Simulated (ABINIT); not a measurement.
# MgF2 (Sellaite): G0W0 with ABINIT, start to end, part 3 of 3

Aim: the G0W0 gap of MgF2 (Sellaite) on PBE, step by step.

ABINIT 10.8.3; PBE and many-body steps on it, plane waves. Known limits of the many-body steps: not at the basis limit; coarse k mesh.

So far. Step 3 (Bands along the symmetry lines): The gap is 7.152 eV, as in the run before at this level. Step 4 (Empty states on the mesh, 4×4×4 mesh, 73 bands): On this mesh the gap is 7.152 eV.

### 5. Screening, 4×4×4 mesh, 67 bands, screening to 106.1 eV

The RPA dielectric matrix is built and inverted for each q.

This step: RPA screening on PBE, plane waves, norm-conserving pseudopotentials.

The input, run.abi:

```
acell 3*1.0 Angstrom
rprim 
  4.625000000000 0.000000000000 0.000000000000
  0.000000000000 4.625000000000 0.000000000000
  0.000000000000 0.000000000000 3.052000000000
ntypat 2
znucl 12 9
natom 6
typat 1 1 2 2 2 2
xred 
  0.000000000000 0.000000000000 0.000000000000
  0.500000000000 0.500000000000 0.500000000000
  0.303000000000 0.303000000000 0.000000000000
  0.197000000000 0.803000000000 0.500000000000
  0.697000000000 0.697000000000 0.000000000000
  0.803000000000 0.197000000000 0.500000000000
pp_dirpath "pseudos"
pseudos "Mg.upf, F.upf"
ecut 38
ngkpt 4 4 4
nshiftk 1
shiftk 0 0 0
kptopt 1
chksymbreak 0
istwfk *1
occopt 1
irdwfk 1
optdriver 3
nband 67
ecuteps 3.9
inclvkb 2
awtr 1
symchi 1
indata_prefix "in"
outdata_prefix "out"
tmpdata_prefix "tmp"
```

Started as:

```sh
> OMP_NUM_THREADS=1 mpirun -n 4 abinit run.abi > log
```

Numbers of over 12 decimals in the logs are rounded to 6 here.

Output:

```text
.Version 10.8.3 of ABINIT. v10.8.2 released Aug 2026.

 Symmetries : space group P4_2/m n m (#136); Bravais tP (primitive tetrag.)
[... echo of the input left out ...]
== DATASET  1 ==================================================================
-   mpi_nproc: 4, omp_nthreads: 1 (-1 if OMP is not activated)

--- !DatasetInfo
iteration_state: {dtset: 1, }
dimensions: {natom: 6, nkpt: 18, mband: 67, nsppol: 1, nspinor: 1, nspden: 1, mpw: 4960, }
cutoff_energies: {ecut:  38.0, pawecutdg:  -1.0, }
electrons: {nelect:   4.80000000E+01, charge:   0.00000000E+00, occopt:   1.00000000E+00, tsmear:   1.00000000E-02, }

 SCREENING: Calculation of the susceptibility and dielectric matrices

 Based on a program developped by R.W. Godby, V. Olevano, G. Onida, and L. Reining.
 Incorporated in ABINIT by V. Olevano, G.-M. Rignanese, and M. Torrent.
.Using double precision arithmetic ; gwpc =  8

[... cell and pseudopotentials left out ...]
--------------------------------------------------------------------------------

 ==== K-mesh for the wavefunctions ====
 Number of points in the irreducible wedge :    18
[... list of points left out ...]
 Together with 16 symmetry operations and time-reversal symmetry
 yields    64 points in the full Brillouin Zone.

 ==== Q-mesh for the screening function ====
 Number of points in the irreducible wedge :    18
[... list of points left out ...]
 Together with 16 symmetry operations and time-reversal symmetry
 yields    64 points in the full Brillouin Zone.

 setmesh: FFT mesh size selected  =    32x   32x   24
          total number of points  =        24576

 vcoul_init : cutoff-mode = AUXILIARY_FUNCTION
 q-points for optical limit:   1
     1)      0.000010    0.000020    0.000030

- screening: taking advantage of time-reversal symmetry
- Maximum band index for partially occupied states nbvw = 24
- Remaining bands to be divided among processors   nbcw = 43
- Number of bands treated by each node ~10

 Number of electrons calculated from density =   48.0000; Expected =   48.0000
 average of density, n =  0.108952
 r_s =    1.2988
 omega_plasma =   31.8401 [eV]

 calculating chi0 at frequencies [eV] :
  1    0.000000E+00    0.000000E+00
  2    0.000000E+00    3.184006E+01

--------------------------------------------------------------------------------
  q-point number  1        q = ( 0.000000, 0.000000, 0.000000) [r.l.u.]
--------------------------------------------------------------------------------
[... chi0 elements left out ...]
 For q-point:  0.000010 0.000020 0.000030
  dielectric constant =   1.9251
  dielectric constant without local fields =   2.0002

  Average fulfillment of the sum rule on Im[epsilon] for q-point    1 :     28.06  [%]
[... wings left out ...]
  q-point number  2        q = ( 0.250000, 0.000000, 0.000000) [r.l.u.]
--------------------------------------------------------------------------------
[... chi0 elements left out ...]
  Average fulfillment of the sum rule on Im[epsilon] for q-point    2 :     39.86  [%]

 [... 16 further q-points ...]
```

Run time: 3 min. Hardware: 4 MPI ranks of AMD EPYC 9R45, shared host; peak memory 1.5 GiB; 12 min of CPU time.

Numbers from this step:

```yaml
eps_infinity_with_local_fields_on_this_mesh_along_the_program_s_q_direction: 1.925
the_same_without_local_fields: 2.000
plasma_frequency: 31.84 eV
plane_waves_in_the_screening_matrix: 161
```

Local fields lower ε∞ by 4 %. On a Γ-centred mesh this coarse the value itself is usually too large, while a short band sum pulls it down.

### 6. Self-energy, 4×4×4 mesh, 67 bands, screening to 106.1 eV

The self-energy is evaluated for the states that the input lists, and the levels follow from it, in one-shot runs by the linearised quasiparticle equation.

This step: G0W0 on PBE, plane waves, norm-conserving pseudopotentials.

Changes to run.abi since step 5:

```diff
@@ -27,8 +27,15 @@
 irdwfk 1
-optdriver 3
+optdriver 4
 nband 67
+gwcalctyp 0
+ecutsigx 38
+symsigma 1
+nkptgw 1
+kptgw 
+  0.0000000000 0.0000000000 0.0000000000
+bdgw 
+  22 27
 ecuteps 3.9
-inclvkb 2
-awtr 1
-symchi 1
+irdscr 1
+ppmodel 1
 indata_prefix "in"
```

Output:

```text
.Version 10.8.3 of ABINIT. v10.8.2 released Aug 2026.

 Symmetries : space group P4_2/m n m (#136); Bravais tP (primitive tetrag.)
[... echo of the input left out ...]
== DATASET  1 ==================================================================
-   mpi_nproc: 4, omp_nthreads: 1 (-1 if OMP is not activated)

--- !DatasetInfo
iteration_state: {dtset: 1, }
dimensions: {natom: 6, nkpt: 18, mband: 67, nsppol: 1, nspinor: 1, nspden: 1, mpw: 4960, }
cutoff_energies: {ecut:  38.0, pawecutdg:  -1.0, }
electrons: {nelect:   4.80000000E+01, charge:   0.00000000E+00, occopt:   1.00000000E+00, tsmear:   1.00000000E-02, }

 SIGMA: Calculation of the GW corrections

 Based on a program developped by R.W. Godby, V. Olevano, G. Onida, and L. Reining.
 Incorporated in ABINIT by V. Olevano, G.-M. Rignanese, and M. Torrent.
.Using double precision arithmetic ; gwpc =  8

[... cell and pseudopotentials left out ...]
--------------------------------------------------------------------------------

 ==== K-mesh for the wavefunctions ====
 Number of points in the irreducible wedge :    18
[... list of points left out ...]
 Together with 16 symmetry operations and time-reversal symmetry
 yields    64 points in the full Brillouin Zone.

 ==== Q-mesh for screening function ====
 Number of points in the irreducible wedge :    18
[... list of points left out ...]
 Together with 16 symmetry operations and time-reversal symmetry
 yields    64 points in the full Brillouin Zone.

 vcoul_init : cutoff-mode = AUXILIARY_FUNCTION
 q-points for optical limit:   1
     1)      0.000010    0.000020    0.000030
 setmesh: FFT mesh size selected  =    50x   50x   36
          total number of points  =        90000

 Number of electrons calculated from density =   48.0000; Expected =   48.0000
 average of density, n =  0.108952
 r_s =    1.2988
 omega_plasma =   31.8401 [eV]

 === KS Band Gaps ===
  >>>> For spin  1
   Minimum direct gap =   7.1515 [eV], located at k-point      :   0.0000  0.0000  0.0000
   Fundamental gap    =   7.1515 [eV], Top of valence bands at :   0.0000  0.0000  0.0000
                                       Bottom of conduction at :   0.0000  0.0000  0.0000
 SIGMA fundamental parameters:
 PLASMON POLE MODEL  1
 number of plane-waves for SigmaX                 4905
 number of plane-waves for SigmaC and W            161
 number of plane-waves for wavefunctions          4905
 number of bands                                    67
 number of independent spin polarizations            1
 number of spinorial components                      1
 number of k-points in IBZ                          18
 number of q-points in IBZ                          18
 number of symmetry operations                      16
 number of k-points in BZ                           64
 number of q-points in BZ                           64
 number of frequencies for dSigma/dE                 9
 frequency step for dSigma/dE [eV]                0.25
 number of omega for Sigma on real axis              0
 max omega for Sigma on real axis  [eV]           0.00
 zcut for avoiding poles [eV]                     0.10

 EPSILON^-1 parameters (SCR file):
 dimension of the eps^-1 matrix on file            161
 dimension of the eps^-1 matrix used               161
 number of plane-waves for wavefunctions          4905
 number of bands                                    67
 number of q-points in IBZ                          18
 number of frequencies                               2
 number of real frequencies                          1
 number of imag frequencies                          1

 matrix elements of self-energy operator (all in [eV])

 Perturbative Calculation

--- !SelfEnergy_ee
iteration_state: {dtset: 1, }
kpoint     : [   0.000,    0.000,    0.000, ]
spin       : 1
KS_gap     :    7.151
QP_gap     :   11.273
Delta_QP_KS:    4.122
data: !SigmaeeData |
     Band     E0 <VxcDFT>   SigX SigC(E0)      Z dSigC/dE  Sig(E)    E-E0       E
       22  -0.260 -23.179 -30.856   4.892   0.836  -0.196 -25.507  -2.328  -2.587
       23  -0.260 -23.179 -30.856   4.892   0.836  -0.196 -25.507  -2.328  -2.587
       24   0.068 -23.230 -31.033   4.996   0.835  -0.198 -25.573  -2.343  -2.275
       25   7.219 -11.043  -6.580  -2.492   0.902  -0.108  -9.264   1.779   8.998
       26  12.373 -10.209  -5.029  -2.735   0.900  -0.111  -8.007   2.202  14.575
       27  12.373 -10.209  -5.029  -2.735   0.900  -0.111  -8.007   2.202  14.575

== END DATASET(S) ==============================================================
================================================================================

 -outvars: echo values of variables after computation  --------
           etotal      0.0000000000E+00
            nband          67
             nkpt          18
          spgroup         136
 [... the other variables as echoed above ...]

 Calculation completed.
```

The job ended after 6.3 s (4 MPI ranks; peak memory 1.2 GiB).

Numbers from this step:

```
G0W0 gap on the points computed              : 11.27 eV
starting gap on the mesh                     : 7.152 eV
k of the valence top                         : 0, 0, 0
k of the conduction bottom                   : 0, 0, 0
Z at the valence top                         : 0.835
Z at the conduction bottom                   : 0.902
least direct G0W0 gap on the computed points : 11.27 eV
```

The gap on the mesh goes from 7.15 eV to 11.27 eV, a correction of +4.12 eV.

Limits: finite bands, cutoff and mesh; coarse k mesh. v1 is the top filled band, c1 the lowest empty one. Levels before and after the correction, in eV, zero at the valence-band top of each column:

```
           conduction bottom  valence top
Kohn-Sham               7.15         0.00
     G0W0              11.27         0.00
```

```
             level  energy (eV)
Kohn-Sham  Γ v3-v2       -0.327
Kohn-Sham     Γ v1        0.000
Kohn-Sham     Γ c1        7.152
Kohn-Sham  Γ c2-c3       12.305
     G0W0  Γ v3-v2       -0.312
     G0W0     Γ v1        0.000
     G0W0     Γ c1       11.273
     G0W0  Γ c2-c3       16.850
```

### 7. Where the time went

Times are wall times on 4 MPI ranks of AMD EPYC 9R45, shared host, good to a factor of about two.

```
                          step   time  share  memory (GiB)
                  ground state   31 s   11 %          0.39
bands along the symmetry lines   43 s   15 %          0.47
      empty states on the mesh   30 s   11 %          0.41
                     screening  3 min   62 %           1.5
                   self-energy  6.3 s    2 %           1.2
```

### 8. Summary of results

```
PBE gap              : 7.15 eV, direct
G0W0 gap on the mesh : 11.27 eV
GW settings          : 4×4×4 mesh, 67 bands, screening to 106.1 eV, Godby-Needs plasmon pole
known limits         : not at the basis limit; coarse k mesh
```

G0W0 moves the gap on the mesh from 7.15 eV to 11.27 eV (+4.12 eV), with Z of 0.83 and 0.90 at the edges. Local fields lower the RPA ε∞ on this mesh from 2.00 to 1.93; a Γ-centred mesh this coarse tends to raise both, most where the direct gap is narrow, while a short band sum lowers them. Only 1 of the mesh's irreducible points was corrected, so a valley elsewhere could overtake. The dearest step here is «screening». Bands and cutoff are finite, so the gap is not at the basis limit. The miss can reach some tenths of an eV and take either sign; the mesh is an error of its own. In the G0W0 run levels were corrected at 1 k point alone, so a gap called «on the mesh» is the least over those, and an edge elsewhere would be missed. The 4×4×4 mesh is coarse for this cell, which bears on the long-range parts of exchange and screening.

[Paths, hosts, dates, memory and timing lines, banners, echoed tables and standing remarks are left out of the program output.]

[Logs are printed without paths, hosts, clocks, repeated set-up lines and the standing remarks that a program may print on its own settings, such as how far it seeks lower states.]

[Runs of the session that timed out or met a known fault of the program may be left out.]

[Hosts, paths, dates, database ids (printed as entryN), source tags and the programs' standing remarks are cut or masked in the printed files.]

[G0W0 gaps are taken among the corrected bands and points alone; a level outside them can change the order at an edge.]

[Where the unnamed code stands beside ABINIT at settings called matched, ABINIT's density can come from a denser mesh and the files from another edition; pairs whose starting gaps differed by over 0.03 eV were left out, so agreement reads better than it is.]
